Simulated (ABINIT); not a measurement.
# Beyond one shot: GaN (F-43m)

Aim: iterate the self-energy on GaN (F-43m) and follow the gap from cycle to cycle.

Program: ABINIT 10.8.3. Level of theory: PBE and many-body steps on it, plane waves. Results are calculated unless marked as measured.

**Experimental background.**

- Gap 3.23 eV: absorption onset (direct gap at Gamma) of unexcited film, from imaginary part of dielectric function; spectroscopic ellipsometry (steady-state reference of time-resolved measurement); 300 K; film on 3C-SiC/Si(001) (“Femtosecond pump-probe absorption edge spectroscopy of cubic GaN”, 2022, arxiv:2206.02223).

This is a report of a sequence of runs, with most program output left out.

### Step 1. Starting point

It takes space group F-43m (No. 216, cubic). Conventional cell: a = 4.507 Å, b = 4.507 Å, c = 4.507 Å, α = 90.00°, β = 90.00°, γ = 90.00°. Ga has 4 N at 1.95 Å nearest. Nearest to N lie 4 Ga at 1.95 Å. Farther neighbours and most contacts between anions are not listed.

The cell and positions are those that the Materials Project relaxed with its own functionals (PBE, PBE+U or r2SCAN), kept fixed. This is not the form that GaN usually takes at ambient conditions.

### Step 2. Empty states on the mesh, 6×6×6 mesh, 126 bands

This step: ABINIT 10.8.3; DFT, PBE, plane waves, norm-conserving pseudopotentials.

The sums over transitions need many empty states on a uniform mesh; this step solves for them.

File run.abi:

```
acell 3*1.0 Angstrom
rprim 
  0.000000000000 2.253500607500 2.253500607500
  2.253500607500 0.000000000000 2.253500607500
  2.253500607500 2.253500607500 0.000000000000
ntypat 2
znucl 31 7
natom 2
typat 1 2
xred 
  0.000000000000 0.000000000000 0.000000000000
  0.750000000000 0.750000000000 0.750000000000
pp_dirpath "pseudos"
pseudos "Ga.upf, N.upf"
ecut 45
ngkpt 6 6 6
nshiftk 1
shiftk 0 0 0
kptopt 1
chksymbreak 0
irdden 1
istwfk *1
nband 126
prtvol 0
optdriver 6
gwr_task "HDIAGO"
paral_kgb 0
occopt 1
indata_prefix "in"
outdata_prefix "out"
tmpdata_prefix "tmp"
```

Command:

```bash
$ OMP_NUM_THREADS=1 mpirun -n 8 abinit run.abi > log
```

The job ended after 12 s (8 MPI ranks of Intel Xeon 6975P-C (Granite Rapids), shared host; peak memory 2.7 GiB).

This step gave:

```yaml
gap: 1.748 eV
k_of_the_valence_top: 0, 0, 0
k_of_the_conduction_bottom: 0, 0, 0
least_direct_gap: 1.748 eV
k_points_computed: 16
lowest_point_of_the_top_converged_band_above_the_valence_top: 138.4458 eV
```

On this mesh the gap is 1.748 eV.

The density comes from a self-consistent run that is not shown.

### Step 3. Screening, 6×6×6 mesh, 118 bands, screening to 217.7 eV

The RPA dielectric matrix is built and inverted for each q.

This step: RPA screening on PBE, plane waves, norm-conserving pseudopotentials.

Edit run.abi of step 2 so:

```diff
@@ -20,10 +20,11 @@
 chksymbreak 0
-irdden 1
 istwfk *1
-nband 126
-prtvol 0
-optdriver 6
-gwr_task "HDIAGO"
-paral_kgb 0
 occopt 1
+irdwfk 1
+optdriver 3
+nband 118
+ecuteps 8
+inclvkb 2
+awtr 1
+symchi 1
 indata_prefix "in"
```

The job ended after 43 s (8 MPI ranks; peak memory 1.7 GiB; 5.7 min of CPU time).

This step gave:

```yaml
eps_infinity_with_local_fields_on_this_mesh_along_the_program_s_q_direction: 6.411
the_same_without_local_fields: 6.874
plasma_frequency: 39.58 eV
plane_waves_in_the_screening_matrix: 169
```

Local fields lower ε∞ by 7 %.

### Step 4. G0W0

The self-energy is evaluated for the states that the input lists, and the levels follow from it, in one-shot runs by the linearised quasiparticle equation.

This step: G0W0 on PBE, plane waves, norm-conserving pseudopotentials.

Edit run.abi of step 3 so:

```diff
@@ -23,8 +23,15 @@
 irdwfk 1
-optdriver 3
+optdriver 4
 nband 118
+gwcalctyp 0
+ecutsigx 45
+symsigma 1
+nkptgw 1
+kptgw 
+  0.0000000000 0.0000000000 0.0000000000
+bdgw 
+  11 17
 ecuteps 8
-inclvkb 2
-awtr 1
-symchi 1
+irdscr 1
+ppmodel 1
 indata_prefix "in"
```

Run time: 4.5 s. Hardware: 8 MPI ranks; peak memory 1.1 GiB.

Numbers from this step:

```
G0W0 gap on the points computed              : 2.591 eV
starting gap on the mesh                     : 1.748 eV
k of the valence top                         : 0, 0, 0
k of the conduction bottom                   : 0, 0, 0
Z at the valence top                         : 0.795
Z at the conduction bottom                   : 0.823
least direct G0W0 gap on the computed points : 2.591 eV
```

The gap on the mesh goes from 1.75 eV to 2.59 eV, a correction of +0.84 eV.

### Step 5. Self-consistent COHSEX, cycle 1

This step: self-consistent COHSEX on PBE, plane waves, norm-conserving pseudopotentials.

Edit run.abi of step 4 so:

```diff
@@ -25,13 +25,43 @@
 nband 118
-gwcalctyp 0
+gwcalctyp 27
 ecutsigx 45
-symsigma 1
-nkptgw 1
+symsigma 0
+nkptgw 16
 kptgw 
   0.0000000000 0.0000000000 0.0000000000
+  0.1666666667 0.0000000000 0.0000000000
+  0.3333333333 0.0000000000 0.0000000000
+  0.5000000000 0.0000000000 0.0000000000
+  0.1666666667 0.1666666667 0.0000000000
+  0.3333333333 0.1666666667 0.0000000000
+  0.5000000000 0.1666666667 0.0000000000
+  -0.3333333333 0.1666666667 0.0000000000
+  -0.1666666667 0.1666666667 0.0000000000
+  0.3333333333 0.3333333333 0.0000000000
+  0.5000000000 0.3333333333 0.0000000000
+  -0.3333333333 0.3333333333 0.0000000000
+  0.5000000000 0.5000000000 0.0000000000
+  0.5000000000 0.3333333333 0.1666666667
+  -0.3333333333 0.3333333333 0.1666666667
+  -0.3333333333 0.5000000000 0.1666666667
 bdgw 
-  11 17
+  11 23
+  11 23
+  11 23
+  11 23
+  11 23
+  11 23
+  11 23
+  11 23
+  11 23
+  11 23
+  11 23
+  11 23
+  11 23
+  11 23
+  11 23
+  11 23
 ecuteps 8
 irdscr 1
-ppmodel 1
+rhoqpmix 0.3
 indata_prefix "in"
```

Wall time 2.1 min (8 MPI ranks); peak memory 3.1 GiB; 17 min of CPU time.

This step gave:

| Property | Result |
| --- | --- |
| quasiparticle gap on the mesh | 3.901 eV |
| gap of the density functional on the mesh | 1.748 eV |
| k of the valence top | 0, 0, 0 |
| k of the conduction bottom | 0, 0, 0 |
| Z at the valence top | 1 |
| Z at the conduction bottom | 1 |
| least direct quasiparticle gap on the computed points | 3.901 eV |

Against G0W0 in ABINIT (6×6×6 mesh, 118 bands, screening to 217.7 eV, Godby-Needs plasmon pole), the gap moves by +1.310 eV.

### Step 6. Screening, 6×6×6 mesh, 118 bands, screening to 217.7 eV

This step: RPA screening on PBE, plane waves, norm-conserving pseudopotentials.

File run.abi:

```
acell 3*1.0 Angstrom
rprim 
  0.000000000000 2.253500607500 2.253500607500
  2.253500607500 0.000000000000 2.253500607500
  2.253500607500 2.253500607500 0.000000000000
ntypat 2
znucl 31 7
natom 2
typat 1 2
xred 
  0.000000000000 0.000000000000 0.000000000000
  0.750000000000 0.750000000000 0.750000000000
pp_dirpath "pseudos"
pseudos "Ga.upf, N.upf"
ecut 45
ngkpt 6 6 6
nshiftk 1
shiftk 0 0 0
kptopt 1
chksymbreak 0
istwfk *1
occopt 1
irdwfk 1
optdriver 3
nband 118
ecuteps 8
inclvkb 2
awtr 1
symchi 1
gwcalctyp 27
nfreqre 1
nfreqim 0
mbpt_sciss 2.496 eV
nqptdm 1
qptdm 
  0 0 0
indata_prefix "in"
outdata_prefix "out"
tmpdata_prefix "tmp"
```

Wall time 3.4 s (8 MPI ranks); peak memory 1.6 GiB; 25 s of CPU time.

Numbers from this step:

| Item | Value |
| --- | --- |
| ε∞ with local fields, on this mesh, along the program's q direction | 4.788 |
| the same without local fields | 5.076 |
| plasma frequency | 39.58 eV |
| plane waves in the screening matrix | 169 |

This screening uses the functional's bands under a rigid shift, the mean opening of the cycle before.

### Step 7. Screening, 6×6×6 mesh, 118 bands, screening to 217.7 eV

This step: RPA screening on PBE from quasiparticle energies and orbitals, plane waves, norm-conserving pseudopotentials.

Edit run.abi of step 6 so:

```diff
@@ -32,6 +32,20 @@
 nfreqim 0
-mbpt_sciss 2.496 eV
-nqptdm 1
+irdqps 1
+nqptdm 15
 qptdm 
-  0 0 0
+  0.1666666667 0.0000000000 0.0000000000
+  0.3333333333 0.0000000000 0.0000000000
+  0.5000000000 0.0000000000 0.0000000000
+  0.1666666667 0.1666666667 0.0000000000
+  0.3333333333 0.1666666667 0.0000000000
+  0.5000000000 0.1666666667 0.0000000000
+  -0.3333333333 0.1666666667 0.0000000000
+  -0.1666666667 0.1666666667 0.0000000000
+  0.3333333333 0.3333333333 0.0000000000
+  0.5000000000 0.3333333333 0.0000000000
+  -0.3333333333 0.3333333333 0.0000000000
+  0.5000000000 0.5000000000 0.0000000000
+  0.5000000000 0.3333333333 0.1666666667
+  -0.3333333333 0.3333333333 0.1666666667
+  -0.3333333333 0.5000000000 0.1666666667
 indata_prefix "in"
```

File mrgscr.stdin:

```
2
merged
q0_SCR
out_SCR
1
```

Command:

```bash
$ OMP_NUM_THREADS=1 mpirun -n 8 abinit run.abi > log; mrgscr < mrgscr.stdin
```

Elapsed: 33 s, on 8 MPI ranks; peak memory 1.6 GiB; 4.3 min of CPU time.

Numbers from this step:

| Property | Result |
| --- | --- |
| plasma frequency | 39.58 eV |
| plane waves in the screening matrix | 169 |

This screening reads the quasiparticle levels of the cycle before.

### Step 8. Self-consistent COHSEX, cycle 2

The corrected levels of the last cycle go back in.

This step: self-consistent COHSEX on PBE, plane waves, norm-conserving pseudopotentials.

Edit run.abi of step 7 so:

```diff
@@ -23,14 +23,10 @@
 irdwfk 1
-optdriver 3
+optdriver 4
 nband 118
-ecuteps 8
-inclvkb 2
-awtr 1
-symchi 1
 gwcalctyp 27
-nfreqre 1
-nfreqim 0
-irdqps 1
-nqptdm 15
-qptdm 
+ecutsigx 45
+symsigma 0
+nkptgw 16
+kptgw 
+  0.0000000000 0.0000000000 0.0000000000
   0.1666666667 0.0000000000 0.0000000000
@@ -50,2 +46,23 @@
   -0.3333333333 0.5000000000 0.1666666667
+bdgw 
+  11 23
+  11 23
+  11 23
+  11 23
+  11 23
+  11 23
+  11 23
+  11 23
+  11 23
+  11 23
+  11 23
+  11 23
+  11 23
+  11 23
+  11 23
+  11 23
+ecuteps 8
+irdscr 1
+irdqps 1
+rhoqpmix 0.3
 indata_prefix "in"
```

Command:

```bash
$ OMP_NUM_THREADS=1 mpirun -n 8 abinit run.abi > log
```

Run time: 2 min. Hardware: 8 MPI ranks; peak memory 3.1 GiB.

Numbers from this step:

```
quasiparticle gap on the mesh                         : 4.471 eV
gap of the density functional on the mesh             : 1.748 eV
k of the valence top                                  : 0, 0, 0
k of the conduction bottom                            : 0, 0, 0
least direct quasiparticle gap on the computed points : 4.471 eV
```

Against the cycle before, the gap moves by +0.570 eV.

### Step 9. Screening, 6×6×6 mesh, 118 bands, screening to 217.7 eV

This step: RPA screening on PBE, plane waves, norm-conserving pseudopotentials.

File run.abi:

```
acell 3*1.0 Angstrom
rprim 
  0.000000000000 2.253500607500 2.253500607500
  2.253500607500 0.000000000000 2.253500607500
  2.253500607500 2.253500607500 0.000000000000
ntypat 2
znucl 31 7
natom 2
typat 1 2
xred 
  0.000000000000 0.000000000000 0.000000000000
  0.750000000000 0.750000000000 0.750000000000
pp_dirpath "pseudos"
pseudos "Ga.upf, N.upf"
ecut 45
ngkpt 6 6 6
nshiftk 1
shiftk 0 0 0
kptopt 1
chksymbreak 0
istwfk *1
occopt 1
irdwfk 1
optdriver 3
nband 118
ecuteps 8
inclvkb 2
awtr 1
symchi 1
gwcalctyp 27
nfreqre 1
nfreqim 0
mbpt_sciss 3.075 eV
nqptdm 1
qptdm 
  0 0 0
indata_prefix "in"
outdata_prefix "out"
tmpdata_prefix "tmp"
```

Wall time 3.4 s (8 MPI ranks); peak memory 1.6 GiB.

This step gave:

| Item | Value |
| --- | --- |
| ε∞ with local fields, on this mesh, along the program's q direction | 4.570 |
| the same without local fields | 4.835 |
| plasma frequency | 39.58 eV |
| plane waves in the screening matrix | 169 |

This screening uses the functional's bands under a rigid shift, the mean opening of the cycle before.

### Step 10. Screening, 6×6×6 mesh, 118 bands, screening to 217.7 eV

This step: RPA screening on PBE from quasiparticle energies and orbitals, plane waves, norm-conserving pseudopotentials.

Edit run.abi of step 9 so:

```diff
@@ -32,6 +32,20 @@
 nfreqim 0
-mbpt_sciss 3.075 eV
-nqptdm 1
+irdqps 1
+nqptdm 15
 qptdm 
-  0 0 0
+  0.1666666667 0.0000000000 0.0000000000
+  0.3333333333 0.0000000000 0.0000000000
+  0.5000000000 0.0000000000 0.0000000000
+  0.1666666667 0.1666666667 0.0000000000
+  0.3333333333 0.1666666667 0.0000000000
+  0.5000000000 0.1666666667 0.0000000000
+  -0.3333333333 0.1666666667 0.0000000000
+  -0.1666666667 0.1666666667 0.0000000000
+  0.3333333333 0.3333333333 0.0000000000
+  0.5000000000 0.3333333333 0.0000000000
+  -0.3333333333 0.3333333333 0.0000000000
+  0.5000000000 0.5000000000 0.0000000000
+  0.5000000000 0.3333333333 0.1666666667
+  -0.3333333333 0.3333333333 0.1666666667
+  -0.3333333333 0.5000000000 0.1666666667
 indata_prefix "in"
```

mrgscr.stdin is that of step 7.

Command:

```bash
$ OMP_NUM_THREADS=1 mpirun -n 8 abinit run.abi > log; mrgscr < mrgscr.stdin
```

Elapsed: 33 s, on 8 MPI ranks; peak memory 1.6 GiB.

Numbers from this step:

```yaml
plasma_frequency: 39.58 eV
plane_waves_in_the_screening_matrix: 169
```

This screening reads the quasiparticle levels of the cycle before.

### Step 11. Self-consistent COHSEX, cycle 3

This step: self-consistent COHSEX on PBE, plane waves, norm-conserving pseudopotentials.

Edit run.abi of step 10 so:

```diff
@@ -23,14 +23,10 @@
 irdwfk 1
-optdriver 3
+optdriver 4
 nband 118
-ecuteps 8
-inclvkb 2
-awtr 1
-symchi 1
 gwcalctyp 27
-nfreqre 1
-nfreqim 0
-irdqps 1
-nqptdm 15
-qptdm 
+ecutsigx 45
+symsigma 0
+nkptgw 16
+kptgw 
+  0.0000000000 0.0000000000 0.0000000000
   0.1666666667 0.0000000000 0.0000000000
@@ -50,2 +46,23 @@
   -0.3333333333 0.5000000000 0.1666666667
+bdgw 
+  11 23
+  11 23
+  11 23
+  11 23
+  11 23
+  11 23
+  11 23
+  11 23
+  11 23
+  11 23
+  11 23
+  11 23
+  11 23
+  11 23
+  11 23
+  11 23
+ecuteps 8
+irdscr 1
+irdqps 1
+rhoqpmix 0.3
 indata_prefix "in"
```

Command:

```bash
$ OMP_NUM_THREADS=1 mpirun -n 8 abinit run.abi > log
```

It took 2.1 min on 8 MPI ranks; peak memory 3.1 GiB; 17 min of CPU time.

Numbers from this step:

| Property | Result |
| --- | --- |
| quasiparticle gap on the mesh | 4.503 eV |
| gap of the density functional on the mesh | 1.748 eV |
| k of the valence top | 0, 0, 0 |
| k of the conduction bottom | 0, 0, 0 |
| least direct quasiparticle gap on the computed points | 4.503 eV |

Against the cycle before, the gap moves by +0.032 eV.

### Step 12. Screening, 6×6×6 mesh, 118 bands, screening to 217.7 eV

This step: RPA screening on PBE, plane waves, norm-conserving pseudopotentials.

File run.abi:

```
acell 3*1.0 Angstrom
rprim 
  0.000000000000 2.253500607500 2.253500607500
  2.253500607500 0.000000000000 2.253500607500
  2.253500607500 2.253500607500 0.000000000000
ntypat 2
znucl 31 7
natom 2
typat 1 2
xred 
  0.000000000000 0.000000000000 0.000000000000
  0.750000000000 0.750000000000 0.750000000000
pp_dirpath "pseudos"
pseudos "Ga.upf, N.upf"
ecut 45
ngkpt 6 6 6
nshiftk 1
shiftk 0 0 0
kptopt 1
chksymbreak 0
istwfk *1
occopt 1
irdwfk 1
optdriver 3
nband 118
ecuteps 8
inclvkb 2
awtr 1
symchi 1
gwcalctyp 27
nfreqre 1
nfreqim 0
mbpt_sciss 3.108 eV
nqptdm 1
qptdm 
  0 0 0
indata_prefix "in"
outdata_prefix "out"
tmpdata_prefix "tmp"
```

Wall time 3.4 s (8 MPI ranks); peak memory 1.6 GiB; 25 s of CPU time.

This step gave:

| Item | Value |
| --- | --- |
| ε∞ with local fields, on this mesh, along the program's q direction | 4.559 |
| the same without local fields | 4.822 |
| plasma frequency | 39.58 eV |
| plane waves in the screening matrix | 169 |

This screening uses the functional's bands under a rigid shift, the mean opening of the cycle before.

### Step 13. Screening, 6×6×6 mesh, 118 bands, screening to 217.7 eV

This step: RPA screening on PBE from quasiparticle energies and orbitals, plane waves, norm-conserving pseudopotentials.

Edit run.abi of step 12 so:

```diff
@@ -32,6 +32,20 @@
 nfreqim 0
-mbpt_sciss 3.108 eV
-nqptdm 1
+irdqps 1
+nqptdm 15
 qptdm 
-  0 0 0
+  0.1666666667 0.0000000000 0.0000000000
+  0.3333333333 0.0000000000 0.0000000000
+  0.5000000000 0.0000000000 0.0000000000
+  0.1666666667 0.1666666667 0.0000000000
+  0.3333333333 0.1666666667 0.0000000000
+  0.5000000000 0.1666666667 0.0000000000
+  -0.3333333333 0.1666666667 0.0000000000
+  -0.1666666667 0.1666666667 0.0000000000
+  0.3333333333 0.3333333333 0.0000000000
+  0.5000000000 0.3333333333 0.0000000000
+  -0.3333333333 0.3333333333 0.0000000000
+  0.5000000000 0.5000000000 0.0000000000
+  0.5000000000 0.3333333333 0.1666666667
+  -0.3333333333 0.3333333333 0.1666666667
+  -0.3333333333 0.5000000000 0.1666666667
 indata_prefix "in"
```

mrgscr.stdin is that of step 10.

Command:

```bash
$ OMP_NUM_THREADS=1 mpirun -n 8 abinit run.abi > log; mrgscr < mrgscr.stdin
```

The job ended after 34 s (8 MPI ranks; peak memory 1.6 GiB; 4.5 min of CPU time).

Numbers from this step:

* plasma frequency: 39.58 eV
* plane waves in the screening matrix: 169

This screening reads the quasiparticle levels of the cycle before.

### Step 14. Self-consistent COHSEX, cycle 4

This step: self-consistent COHSEX on PBE, plane waves, norm-conserving pseudopotentials.

Edit run.abi of step 13 so:

```diff
@@ -23,14 +23,10 @@
 irdwfk 1
-optdriver 3
+optdriver 4
 nband 118
-ecuteps 8
-inclvkb 2
-awtr 1
-symchi 1
 gwcalctyp 27
-nfreqre 1
-nfreqim 0
-irdqps 1
-nqptdm 15
-qptdm 
+ecutsigx 45
+symsigma 0
+nkptgw 16
+kptgw 
+  0.0000000000 0.0000000000 0.0000000000
   0.1666666667 0.0000000000 0.0000000000
@@ -50,2 +46,23 @@
   -0.3333333333 0.5000000000 0.1666666667
+bdgw 
+  11 23
+  11 23
+  11 23
+  11 23
+  11 23
+  11 23
+  11 23
+  11 23
+  11 23
+  11 23
+  11 23
+  11 23
+  11 23
+  11 23
+  11 23
+  11 23
+ecuteps 8
+irdscr 1
+irdqps 1
+rhoqpmix 0.3
 indata_prefix "in"
```

Command:

```bash
$ OMP_NUM_THREADS=1 mpirun -n 8 abinit run.abi > log
```

The job ended after 2.1 min (8 MPI ranks; peak memory 3.1 GiB; 16 min of CPU time).

This step gave:

```
quasiparticle gap on the mesh                         : 4.422 eV
gap of the density functional on the mesh             : 1.748 eV
k of the valence top                                  : 0, 0, 0
k of the conduction bottom                            : 0, 0, 0
least direct quasiparticle gap on the computed points : 4.422 eV
```

Against the cycle before, the gap moves by −0.081 eV.

### Step 15. Screening, 6×6×6 mesh, 118 bands, screening to 217.7 eV

This step: RPA screening on PBE, plane waves, norm-conserving pseudopotentials.

File run.abi:

```
acell 3*1.0 Angstrom
rprim 
  0.000000000000 2.253500607500 2.253500607500
  2.253500607500 0.000000000000 2.253500607500
  2.253500607500 2.253500607500 0.000000000000
ntypat 2
znucl 31 7
natom 2
typat 1 2
xred 
  0.000000000000 0.000000000000 0.000000000000
  0.750000000000 0.750000000000 0.750000000000
pp_dirpath "pseudos"
pseudos "Ga.upf, N.upf"
ecut 45
ngkpt 6 6 6
nshiftk 1
shiftk 0 0 0
kptopt 1
chksymbreak 0
istwfk *1
occopt 1
irdwfk 1
optdriver 3
nband 118
ecuteps 8
inclvkb 2
awtr 1
symchi 1
gwcalctyp 27
nfreqre 1
nfreqim 0
mbpt_sciss 3.034 eV
nqptdm 1
qptdm 
  0 0 0
indata_prefix "in"
outdata_prefix "out"
tmpdata_prefix "tmp"
```

It took 3.4 s on 8 MPI ranks; peak memory 1.6 GiB.

This step gave:

```
ε∞ with local fields, on this mesh, along the program's q direction : 4.585
the same without local fields                                       : 4.851
plasma frequency                                                    : 39.58 eV
plane waves in the screening matrix                                 : 169
```

This screening uses the functional's bands under a rigid shift, the mean opening of the cycle before.

### Step 16. Screening, 6×6×6 mesh, 118 bands, screening to 217.7 eV

This step: RPA screening on PBE from quasiparticle energies and orbitals, plane waves, norm-conserving pseudopotentials.

Edit run.abi of step 15 so:

```diff
@@ -32,6 +32,20 @@
 nfreqim 0
-mbpt_sciss 3.034 eV
-nqptdm 1
+irdqps 1
+nqptdm 15
 qptdm 
-  0 0 0
+  0.1666666667 0.0000000000 0.0000000000
+  0.3333333333 0.0000000000 0.0000000000
+  0.5000000000 0.0000000000 0.0000000000
+  0.1666666667 0.1666666667 0.0000000000
+  0.3333333333 0.1666666667 0.0000000000
+  0.5000000000 0.1666666667 0.0000000000
+  -0.3333333333 0.1666666667 0.0000000000
+  -0.1666666667 0.1666666667 0.0000000000
+  0.3333333333 0.3333333333 0.0000000000
+  0.5000000000 0.3333333333 0.0000000000
+  -0.3333333333 0.3333333333 0.0000000000
+  0.5000000000 0.5000000000 0.0000000000
+  0.5000000000 0.3333333333 0.1666666667
+  -0.3333333333 0.3333333333 0.1666666667
+  -0.3333333333 0.5000000000 0.1666666667
 indata_prefix "in"
```

mrgscr.stdin is that of step 13.

Command:

```bash
$ OMP_NUM_THREADS=1 mpirun -n 8 abinit run.abi > log; mrgscr < mrgscr.stdin
```

Wall time 34 s (8 MPI ranks); peak memory 1.6 GiB; 4.5 min of CPU time.

Numbers from this step:

* plasma frequency: 39.58 eV
* plane waves in the screening matrix: 169

This screening reads the quasiparticle levels of the cycle before.

[end of part 1 of 2]

[Paths, hosts, dates, memory and timing lines, banners, echoed tables and standing remarks are left out of the program output.]

[Logs are printed without paths, hosts, clocks, repeated set-up lines and the standing remarks that a program may print on its own settings, such as how far it seeks lower states.]

[Runs of the session that timed out or met a known fault of the program may be left out.]

[Hosts, paths, dates, database ids (printed as entryN), source tags and the programs' standing remarks are cut or masked in the printed files.]

[G0W0 gaps are taken among the corrected bands and points alone; a level outside them can change the order at an edge.]

[Where the unnamed code stands beside ABINIT at settings called matched, ABINIT's density can come from a denser mesh and the files from another edition; pairs whose starting gaps differed by over 0.03 eV were left out, so agreement reads better than it is.]
